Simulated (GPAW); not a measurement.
CaS (Oldhamite), treated twice.

The database entry behind the starting cell differs from later determinations by our own check (0.1 to 0.3 % short, probably kX units), so it need not match the best structure at ambient conditions.

It takes space group Fm-3m (No. 225, cubic). Conventional cell: a = 5.686 Å, b = 5.686 Å, c = 5.686 Å, α = 90.00°, β = 90.00°, γ = 90.00°. Ca has 6 S at 2.84 Å nearest. Nearest to S lie 6 Ca at 2.84 Å. Farther neighbours and most contacts between anions are not listed.

```xyz
2
Lattice="0.0000 2.8430 2.8430 2.8430 0.0000 2.8430 2.8430 2.8430 0.0000" Properties=species:S:1:pos:R:3 pbc="T T T"
Ca    0.0000    0.0000    0.0000
S     2.8430    2.8430    2.8430
```

The cell and positions come from the Crystallography Open Database and are kept as given unless a step says otherwise.

The first (GPAW, G0W0 on LDA, PAW, 4×4×4 mesh, 145 bands, screening to 125 eV, Godby-Needs plasmon pole) moved the gap on the mesh from 2.16 eV to 4.13 eV.

**Question.** What gap does the second give (GPAW, G0W0 with rALDA vertex on LDA, PAW, 4×4×4 mesh, 67 bands, screening to 75 eV, Godby-Needs plasmon pole)?

4.07 eV, that is −0.05 eV from the first. 

These stock PAW sets were not made for GW.

In the G0W0 with rALDA vertex run levels were corrected at 2 k points alone, so a gap called «on the mesh» is the least over those, and an edge elsewhere would be missed.

Wall times in the study that this comes from, which may hold more runs than are used here (GPAW, LDA, CaS, 2 atoms, k-mesh 4×4×4, cutoff 450 eV), all on 4 MPI ranks of Arm Neoverse V2, shared host:

| run | bands | screening cutoff | frequencies | wall time |
| --- | --- | --- | --- | --- |
| states at fixed density | 155 | – | – | 4.8 s |
| GW | 145 | 125 eV | plasmon pole | 99 s |
| GW | 67 | 75 eV | plasmon pole | 18 s |

Each time is that of one step. Some steps read the files of earlier runs, which need not all be listed here.

[Paths, hosts, dates, memory and timing lines, banners, echoed tables and standing remarks are left out of the program output.]

[Logs are printed without paths, hosts, clocks, repeated set-up lines and the standing remarks that a program may print on its own settings, such as how far it seeks lower states.]

[Runs of the session that timed out or met a known fault of the program may be left out.]

[Hosts, paths, dates, database ids (printed as entryN), source tags and the programs' standing remarks are cut or masked in the printed files.]
